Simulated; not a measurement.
# Charge state +1 of In_C in C (Fd-3m), part 2 of 2

Aim: the structure, spin and electronic states of In_C in C (Fd-3m) with charge +1. The model is a cell of 128 host atoms with 1 C taken out and 1 In put in.

Plane-wave PAW DFT, PBEsol; relaxation and single points of a defect supercell at fixed charge in a uniform background.

So far: Starting point; Relaxation, PBEsol.

## 3. Single point on the relaxed structure

Level of this step: plane-wave PAW DFT, PBEsol; single point of a charged defect supercell on the structure relaxed with PBEsol; PAW set soft_1.

Defect states can disperse in a cell of this size, so the energy is taken again at a 2×2×2 shifted mesh, on the relaxed structure. This run also reports how far each state near the gap is spread, and the spin density at the nuclei.

The sampling is now a 2×2×2 shifted mesh.

File qp1_M2.point/input.yaml:

```yaml
crystal:
  checkpoint: "../qp1_M2.relax.run"
  host: checkpoint
total_charge: 1
basis:
  ecutwfc: 420
  xc_grid: 2
hamiltonian:
  xc: pbesol
  pseudopotentials: { kind: paw, paw: { folder: soft_1 }, xc_functional: pbe }
kpoints:
  mp_grid: { grid: [2, 2, 2], shift: [0.5, 0.5, 0.5] }
magnetization:
  spin_polarized: true
  initial_magnetization: 2
  spin_locking: { lock_magnetization: hard }
scf:
  occupations: { method: fermi_dirac, width: 0.01 }
  max_iter: 80
output:
  forces: true
  eigenvalues: true
  charged_corrections:
    epsilon: 5.87
    static_epsilon: 5.87
    defect_position: [0.5, 0.5, 0.5]
  eigenstates: { localisation: true }
  populations: true
  efg: {}
  band_densities: [{ bands: [v1, v1] }, { bands: [c1, c1] }]
  write_density: true
  write_potential: true
  volumetric_format: npy
checkpoint:
  read: "../qp1_M2.relax.run"
  write: "../qp1_M2.point.run"
  compress: false
  write_wavefunctions: false
  write_every: 100000
```

Run with:

```
$ dft run input.yaml --threads 4 --pin off --max-ram 7536MiB --backend cpu --events-out ev --progress --plain --runs-dir out
```

Numbers of over 12 decimals in the logs are rounded to 6 here.

Output:

```text
[...]
crystal.checkpoint: the structure is that of <dir>, a `relax` run, at its step 9: its result, under pbesol at a charge of 1 e; 128 atoms read, 0 with a starting moment; crystal.structure_sha256 for this input is
In: output.efg is read without spin–orbit coupling, which moves field gradients at and beside such atoms by some per cent and up to a factor of two; PAW files take it under magnetization.noncollinear and magnetization.spin_orbit
[...]
Crystal: 128 atoms, lattice volume = 718.100 Å³
Basis set: ecut = 420 eV, 14163 PW (Γ), exchange–correlation on 144×144×144 points (8 copies of the dense FFT grid, shifted against one another)
Bands: 389, of which v1, the nominal top of the filled ones, is band 260 counted from 1 (259 counted from 0)
Symmetry: 1 space group operations
[...]
k-points: 4 of 8 (time reversal used)
[...]
Stability of the state it starts from, as read at its close in the collinear treatment: not read negative (Ritz values of 1 − χ₀K, real part plus size of imaginary part, from 0.99 to 2.3, by its mixing steps under no symmetry); [...]
Starting moments: Σ|m| = 2 μB on 128 of 128 sites; this step starts from the density that it was given
[...]
iter 1 solved again at ethr=1.02e-4 eV; its pass at ethr=3.10e-3 eV (dr2=5.32e-1 eV) is discarded
[...]
SCF iter   9: F=-36851.864959 eV  HF=-36851.864959 eV  |F-HF|=4.37e-11  |Δ(HF+E_count)|=  8.00e-11  Δρ=1.22e-7 (↑1.22e-7 ↓1.11e-7)  dr2=1.73e-10  dr2_m=4.53e-11  M=2.000 μB ∫|m|=2.068 μB  ethr=1.00e-12  ⟨swp⟩=7.0  Hψ=12134  notcnv=0
SCF 1 converged in 9 iterations: F = -36851.864959 eV  dr2 = 1.73e-10
[...]
SCF converged after 9 iterations
[...]
Magnetization: 2.0000 μB (261.0000 up, 259.0000 down)
Absolute magnetization: 2.0706 μB (∫|ρ↑−ρ↓|, with the PAW one-centre terms)
[...]
Per-site moments (μB) at R_I (Å): [(7.365305999262051e-5, 0.634021), (0.00100952, 0.633811), (9.507969838787336e-5, 0.633392), [... 125 left out ...]
Free energy (F): -36851.864959 eV
[...]
Internal energy: -36851.864947 eV  (E = F + TS)
E sigma→0 (E₀):  -36851.864953 eV
Entropy (-TS):   -0.000012 eV (-0.000 meV/atom)
Fermi energy:    14.392057 (↑ 16.284914, ↓ 14.286885) eV
[...]
--- Forces (eV/Å), atoms counted from 1 ---
  atom   1  C      0.03696336     0.03575191     0.03627881
  atom   2  C     -0.03232883    -0.03153389    -0.03072436
  [... 51 atoms left out ...]
  atom  54  C      0.22540736     0.40692958     0.40653213
  atom  55  C      0.07801590    -0.26007126    -0.14390529
  [... 22 atoms left out ...]
  atom  78  C      0.40052392     0.21985429     0.39748939
  atom  79  C     -0.25345289     0.07927250    -0.14212973
  [... 4 atoms left out ...]
  atom  84  C      0.41242136     0.40567929     0.23561630
  atom  85  In    -0.53880235    -0.52574662    -0.54572869
  atom  86  C      0.68873645     0.68714257     0.70356109
  [... 4 atoms left out ...]
  atom  91  C     -0.25919774    -0.14208523     0.07679164
  [... 17 atoms left out ...]
  atom 109  C     -0.14141065     0.07671151    -0.25011749
  [... 5 atoms left out ...]
  atom 115  C     -0.14180249    -0.25679472     0.07638562
  [... 13 atoms left out ...]
  max |Σ_I F_I| component: 3.29e-6 eV/Å
--- PAW observables at the nuclei: V_zz in 10²¹ V/m², potentials from the cell's mean, atoms counted from 1 ---
  [... 106 lines on atoms farther from the defect left out ...]
  atom  54  C  V_zz =    -1.604058   η = 0.1469   by run symmetry: allowed
            electrostatic potential = -420.490545 V   contact ρ = 860.240459 e/Å³   contact ρ_s (e/Å³): all electrons +0.095657, valence +0.334054
  atom  55  C  V_zz =    -0.298525   η = 0.9035   by run symmetry: allowed
[...]
atom  78  C  V_zz =    -1.600682   η = 0.1443   by run symmetry: allowed
[...]
atom  79  C  V_zz =    -0.298314   η = 0.8938   by run symmetry: allowed
[...]
atom  84  C  V_zz =    -1.611025   η = 0.1490   by run symmetry: allowed
[...]
atom  85  In V_zz =   -11.341798   η = 0.0106   by run symmetry: allowed
[...]
atom  86  C  V_zz =    -2.150771   η = 0.0033   by run symmetry: allowed
[...]
atom  91  C  V_zz =    -0.299937   η = 0.8972   by run symmetry: allowed
[...]
atom 109  C  V_zz =    -0.299358   η = 0.8876   by run symmetry: allowed
[...]
atom 115  C  V_zz =    -0.299993   η = 0.8974   by run symmetry: allowed
[...]
--- Charged-cell corrections in eV (Makov–Payne, q = +1.000 e, ε = 5.870) ---
[...]
E_corr1          = +0.395605  (monopole, q²α_M/2εL)
[...]
--- Band table (eV; the first three rows and the last of 8) ---
[...]
[... further k-points left out ...]
--- Löwdin populations: 128 sites ---
  site symbol       q [e]    m [muB]
     0      C      3.9822    -0.0000
     1      C      3.9817     0.0017
  [... 51 atoms left out ...]
    53      C      4.1869     0.2861
    54      C      3.9784     0.0083
  [... 22 atoms left out ...]
    77      C      4.1869     0.2862
    78      C      3.9783     0.0083
  [... 4 atoms left out ...]
    83      C      4.1872     0.2854
    84     In     11.9090     0.1560
    85      C      4.2216     0.2053
  [... 4 atoms left out ...]
    90      C      3.9784     0.0083
  [... 17 atoms left out ...]
   108      C      3.9783     0.0083
  [... 5 atoms left out ...]
   114      C      3.9784     0.0083
  [... 13 atoms left out ...]
  spilling = 0.003340 (of n_electrons = 520.000000)
--- Band densities, each state counted as filled ---
  window                                       electrons  max residual (eV)  cut levels
  bands: [v1, v1]                    1.000000 + 1.000000             2.6e-4           2
  bands: [c1, c1]                    1.000000 + 1.000000             3.3e-4           2
```

Run time: 5.3 min. Hardware: 4 threads of Arm Neoverse V1, shared host; peak memory 5.6 GiB; 20 min of CPU time.

Reading the cycles: dr2 is the Hartree energy of the density residual (eV), the measure of convergence; HF is the Harris–Foulkes estimate of the energy, which meets the free energy F at convergence.

Under PBEsol at a 2×2×2 shifted mesh the largest force component on this structure is 0.70 eV/Å, so it isn't at rest in these settings.

States next to the filling edge at the first k-point, on the run's own zero (eigenstates.tsv). The participation number counts the atoms that a state is spread over, of 128; bands count from 0.

```csv
spin,band,energy (eV),occupation,participation,largest share on,share
down,253,12.527,1.00,112.0,C16,0.02
down,254,12.527,1.00,112.0,C10,0.02
down,255,12.936,1.00,105.0,C86,0.02
down,256,13.395,1.00,103.8,C84,0.03
down,257,13.395,1.00,103.8,C78,0.03
down,258,14.204,1.00,10.2,C86,0.27
down,259,14.778,0.00,12.0,C54,0.23
down,260,14.779,0.00,12.0,C78,0.22
down,261,18.325,0.00,110.2,C83,0.02
down,262,18.326,0.00,110.3,C77,0.02
down,263,18.354,0.00,115.6,C128,0.02
up,255,12.900,1.00,98.6,C86,0.03
up,256,13.331,1.00,90.8,C84,0.05
up,257,13.332,1.00,90.7,C78,0.04
up,258,13.898,1.00,11.8,C86,0.25
up,259,14.403,1.00,15.1,C54,0.18
up,260,14.403,1.00,15.1,C84,0.21
up,261,18.307,0.00,109.7,C83,0.02
up,262,18.308,0.00,109.7,C77,0.02
up,263,18.320,0.00,113.7,In85,0.02
up,264,18.410,0.00,116.2,C119,0.01
up,265,18.411,0.00,116.2,C88,0.01
```

Under PBEsol at the first k-point of a 2×2×2 shifted mesh, the highest filled state is spin up, spread over 15 of 128 atoms, and the lowest empty one, 0.38 eV above it, is spin down, spread over 12 of 128 atoms.

Valence electrons by atom (Löwdin), nearest atoms first, with the excess over far atoms of the same element, which can also hold differences between inequivalent host sites (the log counts sites from 0):

```csv
atom,distance from the centre (Å),electrons,excess
In85,0.02,11.909,-
C86,1.89,4.222,0.240
C78,1.91,4.187,0.205
C84,1.91,4.187,0.205
C54,1.92,4.187,0.205
C109,2.56,3.978,-0.003
C79,2.56,3.978,-0.003
C115,2.56,3.978,-0.003
```

The largest moments in the atoms' spheres: C78 0.13, C54 0.13, C84 0.13, C86 0.09, In85 0.07, C24 0.02 μB.

Isotropic hyperfine couplings from the contact spin densities (Fermi contact term with core polarisation, no dipolar part), the largest:

```csv
atom,isotope,distance from the centre (Å),contact spin density (e/Å³),A (MHz)
In85,115In,0.02,-2.49,-182.0
C54,13C,1.92,0.0957,8.0
C84,13C,1.91,0.0954,7.9
C78,13C,1.91,0.0953,7.9
C70,13C,3.92,0.0776,6.5
C22,13C,3.92,0.0775,6.5
C82,13C,3.92,0.0772,6.4
C72,13C,3.91,0.0724,6.0
C24,13C,3.92,0.0724,6.0
C30,13C,3.92,0.0724,6.0
```

Spin density in the ac plane at fractional y = 0.500, through the centre, with atoms of C and In within 0.45 Å of it.

Ten even steps from '0' (-0.001 e/Å³) to '9' (0.088 e/Å³), each cell a mean:
```
1200000000000110000000000000
1100000000000011000000000000
0000000000000000000000000000
0012210000000111100000000000
0013331000000123200000000000
0000111110000111100000000000
0000000000000010000000000000
0000001000000000000000000000
0000001112211122111000000000
0012101038622235610000100000
1113310016822532640001320010
1101231001323884231011321011
0100010000011476321001110001
0000000000001122221000000000
0000000000000135531000000000
0000000000000027951000000000
0000000000000001430001000000
0000000000000000010001000000
0000000000000110011001200000
0000000000000132000001420000
0000000000000013200001331000
0000000000000001210000121000
0000000000000110000000000111
0000000000000011000000000011
```
Columns run along a (10.1 Å), rows up along c (10.1 Å). Atoms in or near the plane, at fractional coordinates: C at (0.00, 0.00), C at (0.00, 0.25), C at (0.00, 0.50), C at (0.00, 0.75), C at (0.25, 0.00), C at (0.25, 0.25), C at (0.24, 0.50), C at (0.24, 0.75), C at (0.50, 0.00), C at (0.50, 0.24), In at (0.50, 0.50), C at (0.50, 0.76), C at (0.75, 0.00), C at (0.75, 0.24) and more.

Valence density in the ac plane at fractional y = 0.500, through the centre, with atoms of C and In within 0.45 Å of it. It is the smooth field of the valence electrons, not physical close to the nuclei.

Values in units of 1e0 e/Å³, 13 rows by 16 columns, each cell a mean:
```
1.5 0.8 0.3 0.7 1.5 0.8 0.3 0.8 1.5 0.8 0.3 0.8 1.5 0.8 0.3 0.8
0.9 1.0 0.5 0.4 0.9 1.0 0.5 0.4 0.9 1.1 0.5 0.4 0.9 1.0 0.5 0.4
1.4 1.1 1.1 1.4 1.4 1.1 1.0 1.4 1.5 1.1 1.1 1.4 1.4 1.1 1.1 1.4
1.6 0.8 0.4 1.1 1.6 0.7 0.4 0.9 1.5 0.9 0.4 1.0 1.6 0.8 0.4 1.0
1.0 0.9 0.3 0.5 1.0 0.7 0.3 0.4 0.8 0.9 0.4 0.3 0.9 0.9 0.3 0.3
1.3 1.2 1.1 1.2 1.2 0.8 1.0 3.4 2.4 0.9 1.0 1.2 1.2 1.2 1.1 1.1
1.7 0.9 0.7 1.4 1.6 0.7 0.7 4.8 7.4 1.9 0.5 1.1 1.6 1.0 0.6 1.3
1.1 0.8 0.3 0.4 1.1 0.8 0.2 0.6 2.0 1.2 0.3 0.3 1.0 0.9 0.3 0.4
1.0 1.1 0.9 0.8 1.0 1.1 0.8 0.7 0.7 0.8 0.6 0.7 0.9 1.1 0.9 0.8
1.6 0.9 0.8 1.5 1.6 0.9 0.8 1.5 1.6 1.1 0.9 1.5 1.6 1.0 0.8 1.5
1.3 0.8 0.2 0.5 1.3 0.8 0.2 0.6 1.4 0.9 0.3 0.6 1.4 0.9 0.2 0.5
0.9 1.1 0.6 0.5 0.9 1.1 0.6 0.5 0.9 1.1 0.6 0.5 0.9 1.1 0.7 0.5
1.5 1.0 1.0 1.5 1.5 1.0 1.0 1.5 1.6 1.1 1.0 1.5 1.5 1.1 1.1 1.5
```
Columns run along a (10.1 Å), rows up along c (10.1 Å). Atoms in or near the plane, at fractional coordinates: C at (0.00, 0.00), C at (0.00, 0.25), C at (0.00, 0.50), C at (0.00, 0.75), C at (0.25, 0.00), C at (0.25, 0.25), C at (0.24, 0.50), C at (0.24, 0.75), C at (0.50, 0.00), C at (0.50, 0.24), In at (0.50, 0.50), C at (0.50, 0.76), C at (0.75, 0.00), C at (0.75, 0.24) and more.

Electrostatic potential energy in the ac plane at fractional y = 0.500, through the centre, with atoms of C and In within 0.45 Å of it. With pseudopotentials it is smooth inside the atoms' cores, unlike the true potential.

Values in eV, 13 rows by 16 columns, each cell a mean:
```
-24   2  13  -1 -24   2  13  -1 -23   2  13  -1 -24   2  13   0
  2  -3  11  11   4  -2  11  11   3  -4  11  12   3  -3  11  12
-14  -5   1 -24 -14  -6   2 -21 -19  -6   2 -20 -15  -7   1 -21
-33   2  11 -12 -31   4  12  -6 -31  -1  12 -10 -33   1  12 -11
  2   3  13  10   1   8  10   8   7   2  11  12   4   2  12  12
 -7 -11   2 -12  -6   4  -4 -19 -12   0   4 -10  -8 -11   1 -10
-37   1   8 -25 -34   6   3 -21 -24 -11   9 -15 -38  -2   9 -21
 -2   5  14  10  -2   6  13   4 -11  -7  10  12   0   4  13  11
  0 -12   5   1   0 -11   6   4   6   3   9   3   1 -11   5   1
-33   1   6 -27 -33   1   6 -27 -31  -2   3 -25 -33   0   6 -27
-12   4  14   7 -12   4  14   4 -16   2  13   6 -15   2  14   7
  3  -8   8   9   3  -9   8   8   2  -7   9   9   4  -7   8   9
-24  -2   3 -27 -24  -2   3 -27 -24  -4   3 -27 -23  -3   2 -27
```
Columns run along a (10.1 Å; values clipped at the 3rd and 97th percentile), rows up along c (10.1 Å). Atoms in or near the plane, at fractional coordinates: C at (0.00, 0.00), C at (0.00, 0.25), C at (0.00, 0.50), C at (0.00, 0.75), C at (0.25, 0.00), C at (0.25, 0.25), C at (0.24, 0.50), C at (0.24, 0.75), C at (0.50, 0.00), C at (0.50, 0.24), In at (0.50, 0.50), C at (0.50, 0.76), C at (0.75, 0.00), C at (0.75, 0.24) and more.

From the caveats of place-levels on the PBEsol run of this state at a 2×2×2 shifted mesh, each cut to its opening words:

- charge +1 (2 μB): its moments are held at its close (magnetization.spin_locking), by a field of 0.011 eV a Bohr magneton, and its energy and levels are of the state that this [...]

## 4. Results

```yaml
charge: +1
total_moment: 2.00 μB, locked in the input
energy_gained_in_the_first_finished_relaxation_of_this_state_as_set_up: 28.46 eV, from the randomly displaced start
largest_displacement_from_the_ideal_sites: 0.37 Å
neighbours_of_in85: C 1.87, C 1.92, C 1.92, C 1.92, C 2.56, C 2.56, C 2.56, C 2.57, C 2.57, C 2.57, C 2.57, C 2.57, C 2.57, C 2.60 Å
correction_by_place_levels_image_charge_and_alignment_pbesol: 0.66 eV
move_of_in85_off_its_site: 0.02 Å
highest_filled_state_at_the_first_k_point: spin up, spread over 15 of 128 atoms
lowest_empty_state_at_the_first_k_point: 0.38 eV above it, spin down, spread over 12 of 128 atoms
```

What this shows: At charge +1 the cell relaxes by 28.46 eV from its start (a figure that depends in part on that start) in its first finished relaxation; after the last one (PBEsol) atoms stand up to 0.37 Å from the ideal sites; at the first k-point the highest filled state is spread over 15 of 128 atoms and the lowest empty one lies 0.38 eV above it. place-levels (PBEsol) holds charge +1 at 2 μB (lowest) and 0 μB (0.05 eV over the lowest), and puts (+1/0) at 0.36 eV above the valence top, with a gap of 4.02 eV. The energy fell by 28.464 eV from the randomly displaced start; against the sites as typed, C84 ends farthest off, by 0.37 Å, once the mean shift is taken out. Against a neutral run at the same places, place-levels reads the difference in charge as narrow (1.25 Å where it is widest against the cell, wide from 1.42 Å); the carrier so read can be that of either run. What this leaves open: PBEsol makes the gap too small and tends to spread out bound carriers; spin–orbit coupling, which can matter with heavy atoms, is left out; force components of up to 0.70 eV/Å remain in a run at the final settings.

[Logs are printed without paths, hosts, clocks, repeated set-up lines and the standing remarks that a program may print on its own settings, such as how far it seeks lower states.]

[Hosts, paths, dates, database ids (printed as entryN), source tags and the programs' standing remarks are cut or masked in the printed files.]

[A defect's name tells the site on which it was built; relaxed atoms can leave that site.]

[For some hosts the program warned that the k-mesh of the response run may be too coarse for force constants and the static dielectric constant; such warnings are not shown here.]
